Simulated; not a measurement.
# Scripting the levels of C_Sn in BaSnF6

Aim: charge states, host run and transition levels of C_Sn in BaSnF6 from one script on the program's Python interface. The model is a cell of 64 host atoms with 1 Sn taken out and 1 C put in.

Program: an electronic-structure code. Level of theory: plane-wave PAW DFT, PBEsol; Python script: charge states of a defect supercell, host, and levels with image-charge correction and alignment. Results are calculated unless marked as measured.

### Step 1. The starting structure

The cell holds 64 atoms: 8 Ba, 7 Sn, 48 F and 1 C. Cell: a = 9.874 Å, b = 9.874 Å, c = 9.874 Å, α = 97.5°, β = 97.5°, γ = 97.5°. It derives from BaSnF6 (space group R-3). Nearest the centre at fractional (0.750, 0.750, 0.750): C58 at 0.00 Å, F61 at 1.98 Å, F63 at 1.98 Å, F62 at 1.98 Å, F59 at 1.98 Å, F60 at 1.98 Å, F64 at 1.98 Å, F52 at 3.65 Å.

Structure file:

```xyz
64
Lattice="7.4210 4.2845 4.9054 -7.4210 4.2845 4.9054 0.0000 -8.5691 4.9054" Properties=species:S:1:pos:R:3 pbc="T T T"
Ba    0.0000    0.0000    0.0000
Sn    0.0000    0.0000    3.6791
F     0.3280   -1.5173    2.4463
F     1.1500    1.0427    2.4463
F     1.4780   -0.4746    4.9118
F    -1.1500   -1.0427    4.9118
F    -0.3280    1.5173    4.9118
F    -1.4780    0.4746    2.4463
Ba    0.0000   -4.2845    2.4527
Sn    0.0000   -4.2845    6.1318
F     0.3280   -5.8018    4.8990
F     1.1500   -3.2418    4.8990
F     1.4780   -4.7591    7.3646
F    -1.1500   -5.3272    7.3646
F    -0.3280   -2.7673    7.3646
F    -1.4780   -3.8100    4.8990
Ba   -3.7105    2.1423    2.4527
Sn   -3.7105    2.1423    6.1318
F    -3.3825    0.6250    4.8990
F    -2.5605    3.1850    4.8990
F    -2.2325    1.6677    7.3646
F    -4.8605    1.0996    7.3646
F    -4.0385    3.6596    7.3646
F    -5.1885    2.6168    4.8990
Ba   -3.7105   -2.1423    4.9054
Sn   -3.7105   -2.1423    8.5845
F    -3.3825   -3.6596    7.3518
F    -2.5605   -1.0996    7.3518
F    -2.2325   -2.6168    9.8173
F    -4.8605   -3.1850    9.8173
F    -4.0385   -0.6250    9.8173
F    -5.1885   -1.6677    7.3518
Ba    3.7105    2.1423    2.4527
Sn    3.7105    2.1423    6.1318
F     4.0385    0.6250    4.8990
F     4.8605    3.1850    4.8990
F     5.1885    1.6677    7.3646
F     2.5605    1.0996    7.3646
F     3.3825    3.6596    7.3646
F     2.2325    2.6168    4.8990
Ba    3.7105   -2.1423    4.9054
Sn    3.7105   -2.1423    8.5845
F     4.0385   -3.6596    7.3518
F     4.8605   -1.0996    7.3518
F     5.1885   -2.6168    9.8173
F     2.5605   -3.1850    9.8173
F     3.3825   -0.6250    9.8173
F     2.2325   -1.6677    7.3518
Ba    0.0000    4.2845    4.9054
Sn    0.0000    4.2845    8.5845
F     0.3280    2.7673    7.3518
F     1.1500    5.3272    7.3518
F     1.4780    3.8100    9.8173
F    -1.1500    3.2418    9.8173
F    -0.3280    5.8018    9.8173
F    -1.4780    4.7591    7.3518
Ba    0.0000    0.0000    7.3582
C     0.0000    0.0000   11.0372
F     0.3280   -1.5173    9.8045
F     1.1500    1.0427    9.8045
F     1.4780   -0.4746   12.2700
F    -1.1500   -1.0427   12.2700
F    -0.3280    1.5173   12.2700
F    -1.4780    0.4746    9.8045
```

The host's dielectric constants go in as inputs: (2.44, 2.44, 2.55) for the electrons alone, (10.54, 10.54, 10.08) with the ions, computed on the host (DFPT, PBEsol).

The cell's shortest repeat is 9.9 Å.

### Step 2. The script

The script is meant to run each charge state in one cell with one kind of occupations, so that the energies compare, and then the host's unit cell on the matching mesh, with a search for its band edges. The last call forms corrections, levels and formation energies from the saved runs.

File run.py:

```python
import dft as az
from dft.input_file.blocks import ChemicalPotentialInput, HostRunInput, PlaceLevelsInput

# C_Sn in BaSnF6
STATES = [(-1, 1), (0, None), (1, 1)]  # charge, total moment
EPSILON, STATIC = (2.44, 2.44, 2.55), (10.54, 10.54, 10.08)

host = (
    az.Lattice.of((3.71051528, 2.14226698, 2.45272063), (-3.71051528, 2.14226698, 2.45272063), (0.0, -4.28453401, 2.45272058))
    .atom("Ba", (0.0, 0.0, 0.0))
    .atom("Sn", (0.5, 0.5, 0.5))
    .atom("F", (0.25862019, 0.17021854, 0.56854978))
    .atom("F", (0.56854978, 0.25862019, 0.17021854))
    .atom("F", (0.82978146, 0.43145022, 0.74137981))
    .atom("F", (0.43145022, 0.74137981, 0.82978146))
    .atom("F", (0.74137981, 0.82978146, 0.43145022))
    .atom("F", (0.17021854, 0.56854978, 0.25862019))
)
defect = (
    host.supercell(2, 2, 2)
    .substitution("C", at=(0.5, 0.5, 0.5), cell=(1, 1, 1))
)


def settings(calculation):
    return calculation.functional("pbesol").basis(420, xc_grid=2, grid_basis="typed")


runs = []
for charge, moment in STATES:
    name = f"q{charge:+d}_m{moment}.run"
    state = settings(defect.calculation()).kpoints(1, 1, 1, shift=(0.25, 0.25, 0.25)).occupations("fermi_dirac", width=0.01)
    state = state.charge(charge).scf(max_iterations=80)
    if moment is not None:
        state = state.spin("collinear", total=moment, lock="hard")
    state = state.charged_corrections(epsilon=EPSILON, static_epsilon=STATIC, defect_position=(0.75, 0.75, 0.75)).forces()
    state = state.relax(force_tolerance=0.02, max_steps=80, displacement_amplitude=0.05, displacement_seed=7343)
    try:
        outcome = state.band_table().checkpoint(write=name).run(threads=8, pin="off", max_ram="13800MiB")
    except (az.NonConvergedError, az.RefusalError) as failure:
        print(f"{name}: {type(failure).__name__}: {str(failure)[:300]}")
        continue
    report = outcome.report
    runs.append(name)
    print(f"{name}: F = {report['free_energy_ev']:.4f} eV, moment {report['magnetization_mub']:.3f}, {report['n_iterations']} iterations in the last SCF")

bulk = settings(host.calculation()).kpoints(2, 2, 2, shift=(0.25, 0.25, 0.25), path=["VBM", "CBM"], intervals=1).occupations("fixed").scf(self_checks="high").forces()
bulk = bulk.relax(force_tolerance=0.02)
outcome = bulk.basis(precision="f64").checkpoint(write="host.run").run(threads=8, pin="off", max_ram="13800MiB")
print(f"bulk: F = {outcome.report['free_energy_ev']:.4f} eV, band edges {outcome.report['band_edges_ev']}")

potentials = {
    "Sn": ChemicalPotentialInput(energy=-5949.75239, dataset="<sha256 of the dataset>"),  # alpha-Sn (diamond)
    "C": ChemicalPotentialInput(energy=-246.66794, dataset="<sha256 of the dataset>"),  # diamond
}
levels = az.place_levels(PlaceLevelsInput(host=HostRunInput(run="host.run"), states=runs, chemical_potentials=potentials))
for level in levels.record.defects[0].levels:
    print(f"({level.upper_charge:+d}/{level.lower_charge:+d}) at {level.above_valence_ev:.3f} eV above the valence edge")
print(levels)
```

Run with:

```
$ python run.py
```

Numbers of over 12 decimals in the logs are rounded to 6 here.

What it wrote:

```text
[... repeated set-up lines and file paths are left out, and long positions are rounded to six places ...]
q-1_m1.run: F = -127266.6427 eV, moment 1.000, 7 iterations in the last SCF
q+0_mNone.run: F = -127275.3786 eV, moment 0.000, 7 iterations in the last SCF
q+1_m1.run: F = -127279.6674 eV, moment 1.000, 8 iterations in the last SCF
bulk: F = -16622.9912 eV, band edges [3.283937, 9.067861]
(+1/+0) at 1.085 eV above the valence edge
(+0/-1) at 5.897 eV above the valence edge
(+1/0) 1.085 eV above the valence edge, 4.163 eV under the conduction edge
(0/-1) 5.897 eV above the valence edge, in the conduction band
formation energy of charge +1: +4.382 eV with the Fermi level at the valence edge
formation energy of charge 0: +5.467 eV with the Fermi level at the valence edge
formation energy of charge -1: +11.364 eV with the Fermi level at the valence edge
  edges by pbesol, gap 5.248 eV; the host is sampled to repeats of 14.84 Å
  the defect's cells are sampled to repeats of 14.84 Å, like sampling
  charge +1: -127279.7653 eV with its correction of -0.098 eV, at epsilon [10.54, 10.54, 10.08], aligned at sites: -0.2995 eV, mean over 25 atomic sites at or beyond 4.94 Å from the defect at [0.7500, 0.7500, 0.7500], with +0.069309 for the charge's moments [...]
  charge 0: +0.000 eV for its dipole among its images, +0.414 omitted
  charge -1: -127266.1801 eV with its correction of +0.463 eV, at epsilon [10.54, 10.54, 10.08], aligned at sites: -0.2610 eV, mean over 25 atomic sites at or beyond 4.94 Å from the defect at [0.7500, 0.7500, 0.7500], with +0.000000 for the charge's moments [...]
  of states[2] (q+1_m1.run): how wide its charge is, is not read beside other atoms or cores, and a band state would take no correction. [...]
  of states[1] (q+0_mNone.run): the far atoms show a dipole or second moment of the defect's charge, for which the correction takes or leaves out 0.414 eV: further moments aren't read, and the relaxed atoms' own pattern can pass for one, so compare a larger [...]
  of states[0] (q-1_m1.run): how wide its charge is, is not read beside other atoms or cores, and a band state would take no correction. [...]
```

Elapsed: 19 min, on 8 threads of Arm Neoverse V2, shared host; peak memory 0.69 GiB; 2.4 h of CPU time.

Formation energies (elemental references), with the Fermi level at the valence top and at the conduction bottom (gap 5.25 eV):

```csv
charge,at valence top (eV),at conduction bottom (eV)
+1,4.38,9.63
0,5.47,5.47
−1,11.36,6.12
```

| Fermi level (eV) | lowest formation energy (eV) |
| --- | --- |
| 0.00 | 4.38 |
| 0.48 | 4.86 |
| 0.95 | 5.34 |
| 1.43 | 5.47 |
| 1.91 | 5.47 |
| 2.38 | 5.47 |
| 2.86 | 5.47 |
| 3.34 | 5.47 |
| 3.82 | 5.47 |
| 4.29 | 5.47 |
| 4.77 | 5.47 |
| 5.25 | 5.47 |

The lowest state changes at 1.08 eV (+1/0) above the valence top.

### Step 3. Outcome

```json
{
 "gap of the host": "5.25 eV",
 "level (plus 1/0)": "1.08 eV from the valence top",
 "level (0/minus 1)": "5.90 eV from the valence top, at or inside a band"
}
```

What this shows: Between neighbouring charges the script places (+1/0) at 1.08 eV above the valence top, in a gap of 5.25 eV. (0/−1) falls at or inside a band, where the carrier may not be bound to the defect. The image-charge corrections reach 0.46 eV. The edges that the host run prints, 5.78 eV apart, are those of its mesh; the gap comes from the search along the path. The program calls the alignment of potentials doubtful for this cell, and part of the corrections rests on it. Only the listed charges were run, so further levels can't show. Keep in mind: one k-point off the zone centre stands for the whole zone; PBEsol makes the gap too small and tends to spread out bound carriers; where a gas molecule sets a chemical potential or the host's formation energy, its binding is uncorrected; spin–orbit coupling, which can matter with heavy atoms, is left out.

[Logs are printed without paths, hosts, clocks, repeated set-up lines and the standing remarks that a program may print on its own settings, such as how far it seeks lower states.]

[Hosts, paths, dates, database ids (printed as entryN), source tags and the programs' standing remarks are cut or masked in the printed files.]

[For some hosts the program warned that the k-mesh of the response run may be too coarse for force constants and the static dielectric constant; such warnings are not shown here.]
